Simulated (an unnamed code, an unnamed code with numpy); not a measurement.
# Strain and the band edges of La2O3, part 2 of 2

Aim: how do the band edges of La2O3 move and split under small strains? The cell was relaxed beforehand at this level; its volume lies 0.3 % under that of the starting entry.

unnamed code; DFT PBEsol, scalar-relativistic, plane waves, PAW; PAW set soft_1.

So far. Step 5 (Strained cell: uniform, -0.5 %): The pressure is 1.56 GPa. Step 5 (Strained cell: uniform, -0.5 %): The run ends at a pressure of 1.56 GPa.

## Step 8: Strained cell: along z, +0.5 % (continued)

From the run's Fermi level; bands 1 to 20 are filled. Levels at the listed points:

| k1 | k2 | k3 | band 18 (eV) | band 19 (eV) | band 20 (eV) | band 21 (eV) | band 22 (eV) | band 23 (eV) |
| --- | --- | --- | --- | --- | --- | --- | --- | --- |
| 0 | 0 | 0 | -1.783 | -1.522 | -1.248 | 0.7146 | 2.701 | 3.174 |
| 0 | 0 | 0.5 | -1.995 | -1.117 | -0.7146 | 3.503 | 3.553 | 3.581 |

At this level the gap is 1.43 eV on the k-mesh of the self-consistent run, which can miss the band edges.

## Step 9: Strained cell: along z, -0.5 %

The same strain reversed: the difference of the two runs gives the linear term.

The cell differs from the one that the last finished run ended in (c 3.268 → 3.236 Å).

input.yaml reads:

```yaml
crystal:
  lattice:
    - [6.3031408009, 0.0, 0.0]
    - [-3.1515704005, 5.4586800572, 0.0]
    - [0.0, 0.0, 3.2358579057]
  atoms:
    - { symbol: La, position: [0.3333333333, 0.6666666667, 0.5] }
    - { symbol: La, position: [0.6666666667, 0.3333333333, 0.5] }
    - { symbol: O, position: [0.4999999237, 0.4999999237, 0.0] }
    - { symbol: O, position: [0.0, 0.5000000763, 0.0] }
    - { symbol: O, position: [0.5000000763, 0.0, 0.0] }
kpoints:
  mp_grid: { grid: [3, 3, 6] }
hamiltonian:
  xc: pbesol
  pseudopotentials: { kind: paw, paw: { folder: soft_1 }, xc_functional: pbe }
scf:
  occupations: { method: gaussian, width: 0.01 }
  n_extra_bands: 7
output:
  forces: true
  stress: true
  eigenvalues: true
  eigenstates: { kpoints: [[0.0, 0.0, 0.0], [0.0, 0.0, 0.5]] }
  write_potential: true
  volumetric_format: npy
basis:
  ecutwfc: 600.0
```

Command:

```
$ dft run input.yaml --threads 4 --pin off --max-ram 16384MiB --backend cpu --events-out ev --progress --plain --runs-dir out
```

Numbers of over 12 decimals in the logs are rounded to 6 here.

The log of the run:

```text
[...]
Crystal: 5 atoms, lattice volume = 111.336 Å³
Basis set: ecut = 600 eV, 3709 PW (Γ), exchange–correlation on 108×108×54 points (8 copies of the dense FFT grid, shifted against one another)
Bands: 27, of which v1, the nominal top of the filled ones, is band 20 counted from 1 (19 counted from 0)
Symmetry: 24 space group operations
[...]
k-points: 12 of 54
[...]
k-point 0: bands = [... 16 lower, 4.9768, 4.9768, 5.1892, 5.5322, 7.4544, 9.4700, 9.9657, 9.9657, ... 3 higher]
  k-point 1: bands = [... 16 lower, 4.4291, 4.4291, 4.8629, 5.2871, 8.2425, 9.8540, 10.1745, 10.1745, ... 3 higher]
  k-point 2: bands = [... 16 lower, 4.5222, 4.5222, 5.4419, 5.4981, 9.6161, 10.3580, 10.4209, 10.4209, ... 3 higher]
  k-point 11: bands = [... 16 lower, 4.1967, 4.3026, 5.2330, 5.2330, 10.4065, 10.4065, 10.4966, 10.4966, ... 3 higher]
[key lines of the parts left out:]
SCF converged after 9 iterations
Free energy (F): -14013.887293 eV
Fermi energy:    6.777747 eV
P = ⅓ Tr σ = 0.6782 GPa (6.782 kbar)
```

The job ended after 2 s (4 threads of Arm Neoverse V2, shared host; peak memory 0.5 GiB; 6.7 s of CPU time).

From the run's Fermi level; bands 1 to 20 are filled. Levels at the listed points:

| k1 | k2 | k3 | band 18 (eV) | band 19 (eV) | band 20 (eV) | band 21 (eV) | band 22 (eV) | band 23 (eV) |
| --- | --- | --- | --- | --- | --- | --- | --- | --- |
| 0 | 0 | 0 | -1.801 | -1.589 | -1.246 | 0.6767 | 2.692 | 3.188 |
| 0 | 0 | 0.5 | -2.061 | -1.165 | -0.6767 | 3.544 | 3.61 | 3.635 |

The run ends at a pressure of 0.68 GPa.

## Step 10: Deformation potentials

Levels of different cells share no zero. Differences between bands need none; single edges are taken against the potential at the nuclei.

This step: DFT PBEsol, scalar-relativistic, plane waves, PAW; PAW set soft_1 (unnamed code with numpy post-processing).

This step gave:

```
modulus for uniform scaling (Voigt)     : 100.2 GPa
conduction volume potential             : 3.242 eV, from the electrostatic potential at the nuclei
valence volume potential                : -2.082 eV, from the electrostatic potential at the nuclei
longitudinal constants                  : 115.5, 115.5, 286.1 GPa, along x, y and z of the run's Cartesian frame, ions relaxed
effective acoustic potentials           : 3.67, 2.46 eV, electrons and holes, as the scattering model takes them: the volume part, with a shear part where a uniaxial potential or b and d were obtained; below cubic symmetry the r.m.s. over the strain directions that were run, each counted once
bulk modulus                            : 90.7 GPa
volume deformation potential of the gap : 5.324 eV, dE_gap/dlnV
pressure coefficient of the gap         : -51.6 meV/GPa
```

Central differences at +-0.005; hydro per unit volume strain; mean over a degenerate set; potential at the nuclei: smooth potential under a Gaussian of 0.2 Å, mean over atoms; neither reference gives absolute potentials. Deformation, by row:

| strain | band | point | kx (Å⁻¹) | ky (Å⁻¹) | kz (Å⁻¹) | dE/d(strain), from the electrostatic potential at the nuclei (eV) | the same from the deepest semicore band (eV) | lowest branch less the mean (eV) | highest branch less the mean (eV) |
| --- | --- | --- | --- | --- | --- | --- | --- | --- | --- |
| hydro | conduction | Γ | 0 | 0 | 0 | 3.242 | - | - | - |
| hydro | valence | A | 0 | 0 | -0.966 | -2.082 | - | - | - |
| xx | conduction | Γ | 0 | 0 | 0 | 2.62 | - | - | - |
| xx | valence | A | 0 | 0 | -0.966 | -1.565 | - | - | - |
| zz | conduction | Γ | 0 | 0 | 0 | 4.484 | - | - | - |
| zz | valence | A | 0 | 0 | -0.966 | -3.114 | - | - | - |

One per cent more volume, by uniform scaling, moves the gap of 1.39 eV by +53 meV.

## Step 11: Summary of results

| Property | Result |
| --- | --- |
| modulus for uniform scaling (Voigt) | 100.2 GPa |
| conduction volume potential | 3.242 eV, from the electrostatic potential at the nuclei |
| valence volume potential | -2.082 eV, from the electrostatic potential at the nuclei |
| longitudinal constants | 115.5, 115.5, 286.1 GPa, along x, y and z of the run's Cartesian frame, ions relaxed |
| effective acoustic potentials | 3.67, 2.46 eV, electrons and holes, as the scattering model takes them: the volume part, with a shear part where a uniaxial potential or b and d were obtained; below cubic symmetry the r.m.s. over the strain directions that were run, each counted once |
| bulk modulus | 90.7 GPa |
| volume deformation potential of the gap | 5.324 eV, dE_gap/dlnV |
| pressure coefficient of the gap | -51.6 meV/GPa |

**Reading.** The gap changes by 5.32 eV per unit of uniform volume strain, and by -52 meV per GPa of hydrostatic pressure. Uniform shrinking of the cell narrows the gap. Pressure strains the axes unevenly, so the pressure coefficient follows from the strain along each axis and is not the volume potential over the bulk modulus. Differences between bands need no reference. Shifts of a single edge depend on the reference, and the one used here is not absolute. Spin–orbit coupling is left out, which can shift and split bands of the heavier elements. The PAW files were made for PBE, whichever functional acts on the valence electrons. Below cubic symmetry pressure strains the axes unequally, so the pressure coefficient is built from the potentials along the axes and differs from −a/B. The relaxation ended in space group P6/mmm.

[Launcher and loader lines and one remark on files are left out of these logs.]

[Logs are printed without paths, hosts, clocks, repeated set-up lines and the standing remarks that a program may print on its own settings, such as how far it seeks lower states.]

[Hosts, paths, dates, database ids (printed as entryN), source tags and the programs' standing remarks are cut or masked in the printed files.]
